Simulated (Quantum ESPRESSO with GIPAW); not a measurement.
# Solid-state NMR of K2SnCl6 by GIPAW

Wanted: NMR shieldings for each site of K2SnCl6.

Method: DFT, PBEsol, plane-wave PAW (pslibrary 1.0.0 recipes), scalar-relativistic, GIPAW; a patched development version of the program, in Quantum ESPRESSO with GIPAW 8.0dev (patched build).

## (1) Starting point

The structure is cubic, space group Fm-3m (No. 225). The conventional cell has a = 9.983 Å, b = 9.983 Å, c = 9.983 Å, α = 90.00°, β = 90.00°, γ = 90.00°. Nearest to Sn lie 6 Cl at 2.45 Å. K has 12 Cl at 3.53 Å nearest. Nearest to Cl lie 1 Sn at 2.45 Å and 4 K at 3.53 Å. Farther neighbours and most contacts between anions are not listed.

The cell is an entry of the Crystallography Open Database; it need not be the form that is stable at ambient conditions.

A relaxation of the atoms beforehand (Quantum ESPRESSO with GIPAW) moved none by more than 0.003 Å.

## (2) Self-consistent run

The shielding is a linear response of the occupied states, which this run provides. It is converged far beyond what an energy needs, since the response uses the wavefunctions themselves. No empty states are asked for: the response is solved without them. The mesh has a spacing of 0.19 Å⁻¹ at most. The PAW files were made with ld1.x from the pslibrary 1.0.0 recipes, with GIPAW reconstruction switched on.

scf.in reads:

```
&control
  calculation = 'scf'
  prefix = 'x'
  outdir = './tmp/'
  pseudo_dir = './'
/
&system
  ibrav = 0
  nat = 9
  ntyp = 3
  ecutwfc = 55
  ecutrho = 330
  nbnd = 37
/
&electrons
  conv_thr = 1.0d-10
  mixing_beta = 0.7
  electron_maxstep = 100
/
ATOMIC_SPECIES
  Sn 118.710 Sn.pbesol-dn-kjpaw_psl.1.0.0-gipaw.UPF
  K 39.098 K.pbesol-spn-kjpaw_psl.1.0.0-gipaw.UPF
  Cl 35.450 Cl.pbesol-n-kjpaw_psl.1.0.0-gipaw.UPF
CELL_PARAMETERS angstrom
  0.00000000 4.99150000 4.99150000
  4.99150000 0.00000000 4.99150000
  4.99150000 4.99150000 0.00000000
ATOMIC_POSITIONS crystal
  Sn 0.00000000 0.00000000 0.00000000
  K 0.75000000 0.75000000 0.75000000
  K 0.25000000 0.25000000 0.25000000
  Cl 0.75500000 0.75500000 0.24500000
  Cl 0.24500000 0.24500000 0.75500000
  Cl 0.75500000 0.24500000 0.75500000
  Cl 0.24500000 0.75500000 0.75500000
  Cl 0.24500000 0.75500000 0.24500000
  Cl 0.75500000 0.24500000 0.24500000
K_POINTS automatic
  6 6 6 0 0 0
```

The run is started by

```console
mpirun -np 4 pw.x -nk 4 -in scf.in > scf.out
```

What it wrote:

```text
using ibrav=0 with symmetry is DISCOURAGED, use correct ibrav instead

     bravais-lattice index     =            0
     lattice parameter (alat)  =      13.3397  a.u.
     unit-cell volume          =    1678.4941 (a.u.)^3
     number of atoms/cell      =            9
     number of atomic types    =            3
     number of electrons       =        74.00
     number of Kohn-Sham states=           37
     kinetic-energy cutoff     =      55.0000  Ry
     charge density cutoff     =     330.0000  Ry
     scf convergence threshold =      1.0E-10
     mixing beta               =       0.7000
     number of iterations used =            8  plain     mixing
     Exchange-correlation= SLA-PW-PSX-PSC
                           (   1   4  10   8   0   0   0)
[...]
Sn               14.00   118.71000     Sn( 1.00)
     K                 9.00    39.09800     K ( 1.00)
     Cl                7.00    35.45000     Cl( 1.00)

     48 Sym. Ops., with inversion, found
[...]
number of k points=    16
[...]
Dense  grid:   169767 G-vectors     FFT dimensions: (  80,  80,  80)

     Smooth grid:    92769 G-vectors     FFT dimensions: (  64,  64,  64)

     Check: negative core charge=   -0.000001

     Initial potential from superposition of free atoms

     starting charge      73.9616, renormalised to      74.0000
     Starting wfcs are   49 randomized atomic wfcs

     Self-consistent Calculation

     iteration #  1     ecut=    55.00 Ry     beta= 0.70
     Davidson diagonalization with overlap
     ethr =  1.00E-02,  avg # of iterations =  1.1

     Threshold (ethr) on eigenvalues was too large:
     Diagonalizing with lowered threshold

     Davidson diagonalization with overlap
     ethr =  4.61E-04,  avg # of iterations =  2.2

     total energy              =   -1127.65883310 Ry
     estimated scf accuracy    <       0.27590023 Ry

     iteration #  2     ecut=    55.00 Ry     beta= 0.70
     Davidson diagonalization with overlap
     ethr =  3.73E-04,  avg # of iterations =  3.8

     total energy              =   -1127.72195591 Ry
     estimated scf accuracy    <       0.21437156 Ry

     iteration #  3     ecut=    55.00 Ry     beta= 0.70
[...]
total energy              =   -1127.77042855 Ry
     estimated scf accuracy    <       0.00470355 Ry

[...]
total energy              =   -1127.77158904 Ry
[...]
iteration # 10     ecut=    55.00 Ry     beta= 0.70
     Davidson diagonalization with overlap
     ethr =  6.49E-12,  avg # of iterations =  3.0

     total energy              =   -1127.77158904 Ry
     estimated scf accuracy    <          5.5E-10 Ry

     iteration # 11     ecut=    55.00 Ry     beta= 0.70
     Davidson diagonalization with overlap
     ethr =  7.42E-13,  avg # of iterations =  3.6

     End of self-consistent calculation
     [one-electron energies left out]

!    total energy              =   -1127.77158904 Ry
     total all-electron energy =    -20285.221979 Ry
     estimated scf accuracy    <          6.8E-11 Ry

     The total energy is the sum of the following terms:
     one-electron contribution =    -176.26887371 Ry
     hartree contribution      =     122.56859360 Ry
     xc contribution           =    -134.39029291 Ry
     ewald contribution        =    -291.09191977 Ry
     one-center paw contrib.   =    -648.58909625 Ry

     convergence has been achieved in  11 iterations
[...]
JOB DONE.
```

Elapsed: 55 s, on 4 MPI ranks of Arm Neoverse V2, shared host; peak memory 1.3 GiB; 3.7 min of CPU time.

It converged in 11 cycles to an estimated accuracy of 7e-11 Ry, on 16 irreducible k-points.

## (3) Magnetic response

The job finds the current that a weak uniform field induces (applied as a long wave, q_gipaw) and the field that this current makes at each nucleus. On atoms with p or d valence electrons much of the paramagnetic part arises close to the nucleus, where the PAW partial waves rebuild the true states. pawproj makes the reconstruction use the PAW data sets' own projectors.

nmr.in reads:

```
&inputgipaw
  job = 'nmr'
  prefix = 'x'
  tmp_dir = './tmp/'
  restart_mode = 'from_scratch'
  verbosity = 'low'
  q_gipaw = 0.01
  spline_ps = .true.
  conv_threshold = 1.0d-11
  use_nmr_macroscopic_shape = .false.
  pawproj(1) = .true.
  pawproj(2) = .true.
  pawproj(3) = .true.
/
```

The run is started by

```console
mpirun -np 4 gipaw.x -in nmr.in > nmr.out
```

What it wrote:

```text
[banner, memory and clock lines left out]
[a note of our patched build left out]

     Parallelizing q-star over 1 images

     IMPORTANT: XC functional enforced from input :
     Exchange-correlation= PBESOL
                           (   1   4  10   8   0   0   0)
     Any further DFT definition will be discarded
     Please, verify this is what you really want

     Check: negative core charge=   -0.000001
[...]
projs nearly linearly dependent: l=0  n1,n2= 1, 2  s=  0.99583929
[...]
alpha_pv=     55.4755 eV

     spline_ps is .false., expect some extrapolation errors

     q-space interpolation up to    66.00 Rydberg

     GIPAW job: nmr
     NMR macroscopic correction: no
[...]
Computing the magnetic susceptibility     isolve=0    ethr=  0.1000E-10
     Starting from scratch
     k-point #    1 of    16      pool #  1    cpu time:       1.9
[...]
End of magnetic susceptibility calculation

     f-sum rule (1st term):
           -76.3941         -0.0000         -0.0000
            -0.0000        -76.3941         -0.0000
            -0.0000         -0.0000        -76.3941

     f-sum rule (2nd term):
            -1.0356          0.0000          0.0000
             0.0000         -1.0356         -0.0000
            -0.0000          0.0000         -1.0356

     f-sum rule (should be   -77.4272):
           -77.4298         -0.0000         -0.0000
            -0.0000        -77.4298         -0.0000
            -0.0000         -0.0000        -77.4298

[... susceptibilities left out ...]
     Contributions to the NMR chemical shifts: -------------------------------

     Macroscopic shape contribution in ppm:                    0.00
             0.0000          0.0000          0.0000
             0.0000          0.0000          0.0000
             0.0000          0.0000          0.0000

     Core contribution in ppm:

     Atom  1  Sn  pos: (  0.000000  0.000000  0.000000)  core sigma:        5052.50
     Atom  2  K   pos: (  1.060660  1.060660  1.060660)  core sigma:        1192.38
     Atom  3  K   pos: (  0.353553  0.353553  0.353553)  core sigma:        1192.38
     Atom  4  Cl  pos: (  0.707107  0.707107  1.067731)  core sigma:        1049.87
     Atom  5  Cl  pos: (  0.707107  0.707107  0.346482)  core sigma:        1049.87
     Atom  6  Cl  pos: (  0.707107  1.067731  0.707107)  core sigma:        1049.87
     Atom  7  Cl  pos: (  1.067731  0.707107  0.707107)  core sigma:        1049.87
     Atom  8  Cl  pos: (  0.707107  0.346482  0.707107)  core sigma:        1049.87
     Atom  9  Cl  pos: (  0.346482  0.707107  0.707107)  core sigma:        1049.87

     Bare contribution in ppm:

     Atom  1  Sn  pos: (  0.000000  0.000000  0.000000)  bare sigma:          92.67
[...]
Atom  2  K   pos: (  1.060660  1.060660  1.060660)  bare sigma:         125.53
[...]
Atom  3  K   pos: (  0.353553  0.353553  0.353553)  bare sigma:         125.53
[...]
Atom  4  Cl  pos: (  0.707107  0.707107  1.067731)  bare sigma:          35.75
[...]
Atom  5  Cl  pos: (  0.707107  0.707107  0.346482)  bare sigma:          35.75
[...]
Atom  6  Cl  pos: (  0.707107  1.067731  0.707107)  bare sigma:          35.75
[...]
Atom  7  Cl  pos: (  1.067731  0.707107  0.707107)  bare sigma:          35.75
[...]
Atom  8  Cl  pos: (  0.707107  0.346482  0.707107)  bare sigma:          35.75
[...]
Atom  9  Cl  pos: (  0.346482  0.707107  0.707107)  bare sigma:          35.75
[...]
Diamagnetic contribution in ppm:

     Atom  1  Sn  pos: (  0.000000  0.000000  0.000000)  dia sigma:         103.82
[...]
Atom  2  K   pos: (  1.060660  1.060660  1.060660)  dia sigma:          -3.51
[...]
Atom  3  K   pos: (  0.353553  0.353553  0.353553)  dia sigma:          -3.51
[...]
Atom  4  Cl  pos: (  0.707107  0.707107  1.067731)  dia sigma:          -8.12
[...]
Atom  5  Cl  pos: (  0.707107  0.707107  0.346482)  dia sigma:          -8.12
[...]
Atom  6  Cl  pos: (  0.707107  1.067731  0.707107)  dia sigma:          -8.12
[...]
Atom  7  Cl  pos: (  1.067731  0.707107  0.707107)  dia sigma:          -8.12
[...]
Atom  8  Cl  pos: (  0.707107  0.346482  0.707107)  dia sigma:          -8.12
[...]
Atom  9  Cl  pos: (  0.346482  0.707107  0.707107)  dia sigma:          -8.12
[...]
Paramagnetic contribution in ppm:

     Atom  1  Sn  pos: (  0.000000  0.000000  0.000000)  para sigma:        -355.33
[...]
Atom  2  K   pos: (  1.060660  1.060660  1.060660)  para sigma:        -184.43
[...]
Atom  3  K   pos: (  0.353553  0.353553  0.353553)  para sigma:        -184.43
[...]
Atom  4  Cl  pos: (  0.707107  0.707107  1.067731)  para sigma:        -785.18
[...]
Atom  5  Cl  pos: (  0.707107  0.707107  0.346482)  para sigma:        -785.18
[...]
Atom  6  Cl  pos: (  0.707107  1.067731  0.707107)  para sigma:        -785.18
[...]
Atom  7  Cl  pos: (  1.067731  0.707107  0.707107)  para sigma:        -785.18
[...]
Atom  8  Cl  pos: (  0.707107  0.346482  0.707107)  para sigma:        -785.18
[...]
Atom  9  Cl  pos: (  0.346482  0.707107  0.707107)  para sigma:        -785.18
[...]
Paramagnetic US occ-occ contribution in ppm:

     Atom  1  Sn  pos: (  0.000000  0.000000  0.000000)  para_oo sigma:          -7.77
[...]
Atom  2  K   pos: (  1.060660  1.060660  1.060660)  para_oo sigma:          -0.00
[...]
Atom  3  K   pos: (  0.353553  0.353553  0.353553)  para_oo sigma:          -0.00
[...]
Atom  4  Cl  pos: (  0.707107  0.707107  1.067731)  para_oo sigma:          -0.68
[...]
Atom  5  Cl  pos: (  0.707107  0.707107  0.346482)  para_oo sigma:          -0.68
[...]
Atom  6  Cl  pos: (  0.707107  1.067731  0.707107)  para_oo sigma:          -0.68
[...]
Atom  7  Cl  pos: (  1.067731  0.707107  0.707107)  para_oo sigma:          -0.68
[...]
Atom  8  Cl  pos: (  0.707107  0.346482  0.707107)  para_oo sigma:          -0.68
[...]
Atom  9  Cl  pos: (  0.346482  0.707107  0.707107)  para_oo sigma:          -0.68
[...]
Paramagnetic US L_R Q_R contribution in ppm:

     Atom  1  Sn  pos: (  0.000000  0.000000  0.000000)  para_lq sigma:       -2071.11
[...]
Atom  2  K   pos: (  1.060660  1.060660  1.060660)  para_lq sigma:         109.24
[...]
Atom  3  K   pos: (  0.353553  0.353553  0.353553)  para_lq sigma:         109.24
[...]
Atom  4  Cl  pos: (  0.707107  0.707107  1.067731)  para_lq sigma:         173.37
[...]
Atom  5  Cl  pos: (  0.707107  0.707107  0.346482)  para_lq sigma:         173.37
[...]
Atom  6  Cl  pos: (  0.707107  1.067731  0.707107)  para_lq sigma:         173.37
[...]
Atom  7  Cl  pos: (  1.067731  0.707107  0.707107)  para_lq sigma:         173.37
[...]
Atom  8  Cl  pos: (  0.707107  0.346482  0.707107)  para_lq sigma:         173.37
[...]
Atom  9  Cl  pos: (  0.346482  0.707107  0.707107)  para_lq sigma:         173.37
[...]
Total NMR chemical shifts in ppm: ---------------------------------------
     (adopting the Simpson convention for anisotropy and asymmetry)-----------

     Atom  1  Sn  pos: (  0.000000  0.000000  0.000000)  Total sigma:        2814.79
          2814.7889          0.0000         -0.0000
             0.0000       2814.7889         -0.0000
            -0.0000         -0.0000       2814.7889

     Sn      1    anisotropy:      0.00    eta:    0.0000
[...]
Atom  2  K   pos: (  1.060660  1.060660  1.060660)  Total sigma:        1239.22
          1239.2163          0.0000          0.0000
             0.0000       1239.2163         -0.0000
             0.0000         -0.0000       1239.2163

     K       2    anisotropy:      0.00    eta:    0.0000
[...]
Atom  3  K   pos: (  0.353553  0.353553  0.353553)  Total sigma:        1239.22
[... its tensor is left out ...]
     Atom  4  Cl  pos: (  0.707107  0.707107  1.067731)  Total sigma:         465.02
           253.0090          0.0000          0.0000
            -0.0000        253.0090          0.0000
             0.0000          0.0000        889.0382

     Cl      4    anisotropy:    636.03    eta:    0.0000
[...]
Atom  5  Cl  pos: (  0.707107  0.707107  0.346482)  Total sigma:         465.02
[... its tensor is left out ...]
     Atom  6  Cl  pos: (  0.707107  1.067731  0.707107)  Total sigma:         465.02
[... its tensor is left out ...]
     Atom  7  Cl  pos: (  1.067731  0.707107  0.707107)  Total sigma:         465.02
[... its tensor is left out ...]
     Atom  8  Cl  pos: (  0.707107  0.346482  0.707107)  Total sigma:         465.02
[... its tensor is left out ...]
     Atom  9  Cl  pos: (  0.346482  0.707107  0.707107)  Total sigma:         465.02
[... its tensor is left out ...]
```

Elapsed: 12 min, on 4 MPI ranks; peak memory 0.74 GiB; 49 min of CPU time.

The f-sum rule is met to 0.0026 of 77.4 (0.003 %). Converged shieldings require that this miss be small, but a small miss does not prove them.

From the symmetric part of each tensor, with principal values σ11 ≤ σ22 ≤ σ33: σ_iso is their mean, the span is σ33 − σ11 and the skew 3(σ_iso − σ22)/span. (gipaw.x prints an anisotropy in another convention.)

| site | atom no. | atoms in cell | σ_iso (ppm) | span (ppm) | skew |
| --- | --- | --- | --- | --- | --- |
| Sn | 1 | 1 | 2815 | 0 | - |
| K | 2 | 2 | 1239.2 | 0.0 | - |
| Cl | 4 | 6 | 465.0 | 636.0 | 1.00 |

The macroscopic shape term is switched off. For a spherical sample the valence susceptibility of this run would add about 9 ppm to every site, a rough estimate, since the susceptibility converges slowly and lacks part of the PAW terms. Differences within the crystal don't depend on it, but shieldings of different compounds can't be compared to better than a few ppm without it.

Sn and K sit on cubic site symmetry, where the tensor must be isotropic. An axis of order three or more runs through Cl, so two principal values coincide and the skew is ±1. In this run the largest span is that of Cl (site symmetry 4mm), with principal values 253.0, 253.0 and 889.0 ppm.

35Cl also has a quadrupolar coupling here. It is not given: on PAW files the efg job of this gipaw.x leaves out the augmentation charge of neighbouring atoms and can miss by tens of per cent.

## (4) From shieldings to shifts

Covalently bonded atoms count as neighbours within 1.18 times the sum of their radii. Otherwise a cation's neighbours lie within 1.2 times its shortest bond (1.3 for large cations, each anion's radius taken off where they differ), and an anion's are the cations that count it.

| site | atom no. | atoms in cell | surroundings | bonds (Å) | σ_iso (ppm) |
| --- | --- | --- | --- | --- | --- |
| Sn | 1 | 1 | SnCl6 | 2.446 | 2815 |
| K | 2 | 2 | KCl12 | 3.530 | 1239.2 |
| Cl | 4 | 6 | bound to SnK4 | 2.45 to 3.53 | 465.0 |

## (5) What the settings change

Each row names what was changed: another functional shows how far the paramagnetic term hangs on the exchange-correlation form.

Changes of σ_iso (ppm) against the run above (PBEsol, cutoffs 55 and 330 Ry, mesh 6×6×6, 53 min). Times are CPU times of pw.x and gipaw.x together, on 4 MPI ranks of Arm Neoverse V2, shared host; on a shared host they are rough.

| run | CPU time | f-sum miss | Sn | K | Cl |
| --- | --- | --- | --- | --- | --- |
| BLYP | 53 min | 0.0026 | +0.8 | +3.6 | +6.1 |

## (6) A bad input

One more run, with a slip of the kind that is easily made.

Changes to nmr.in since step 3:

```diff
@@ -8,3 +8,3 @@
   spline_ps = .true.
-  conv_threshold = 1.0d-11
+  conv_threshold = 1.0d-04
   use_nmr_macroscopic_shape = .false.
```

What it wrote:

```text
[banner, memory and clock lines left out]
[a note of our patched build left out]

     Parallelizing q-star over 1 images

     IMPORTANT: XC functional enforced from input :
     Exchange-correlation= PBESOL
                           (   1   4  10   8   0   0   0)
     Any further DFT definition will be discarded
     Please, verify this is what you really want

     Check: negative core charge=   -0.000001
[...]
projs nearly linearly dependent: l=0  n1,n2= 1, 2  s=  0.99583929
[...]
alpha_pv=     55.4755 eV

     spline_ps is .false., expect some extrapolation errors

     q-space interpolation up to    66.00 Rydberg

     GIPAW job: nmr
     NMR macroscopic correction: no
[...]
Computing the magnetic susceptibility     isolve=0    ethr=  0.1000E-03
     Starting from scratch
     k-point #    1 of    16      pool #  1    cpu time:       2.0
[...]
```

The job ended after 5.9 min (4 MPI ranks; peak memory 0.2 GiB).

The run was cut off at the time limit set for it, so what the fault does to the result is not seen. The fault: a loose response threshold. The first-order states are not solved.

## (7) Results

```yaml
119sn_shielding_without_shape_term: 2815 ppm
35cl_shielding_without_shape_term: 465.0 ppm
39k_shielding_without_shape_term: 1239.2 ppm
```

What this shows: 119Sn has one site (SnCl6), with isotropic shielding 2815 ppm (shape term left out). A shift needs a reference, δ = σ_ref − σ, fixed on measured compounds; for 119Sn of this kind at this level too few were at hand, or they scattered too widely about a line, so none is given. A finer mesh and a higher cutoff were not carried through on these files. The largest change with the functional is 6.1 ppm in absolute shielding; part of that drops out once each functional has its own reference line. Spin-orbit coupling is missing, which matters for Sn and for the light atoms bound to such centres. The scalar-relativistic files are used with non-relativistic response operators, which weighs most on the heavy atoms' own shieldings. This build of gipaw.x prints that it is not audited and that its numbers are no references by themselves. It also reports spline_ps as false although the input sets it; why was not traced. 1 further run of this session failed or came with warnings and is not shown (1 cut off at the time limit).

[Banner, clock, file and message-heading lines were taken out of the pw.x and gipaw.x logs.]

[Logs are printed without paths, hosts, clocks, repeated set-up lines and the standing remarks that a program may print on its own settings, such as how far it seeks lower states.]

[Hosts, paths, dates, database ids (printed as entryN), source tags and the programs' standing remarks are cut or masked in the printed files.]

[Where no reference line passes its bar on scatter, no shift is given, so a measured shift of this compound may stand uncompared.]
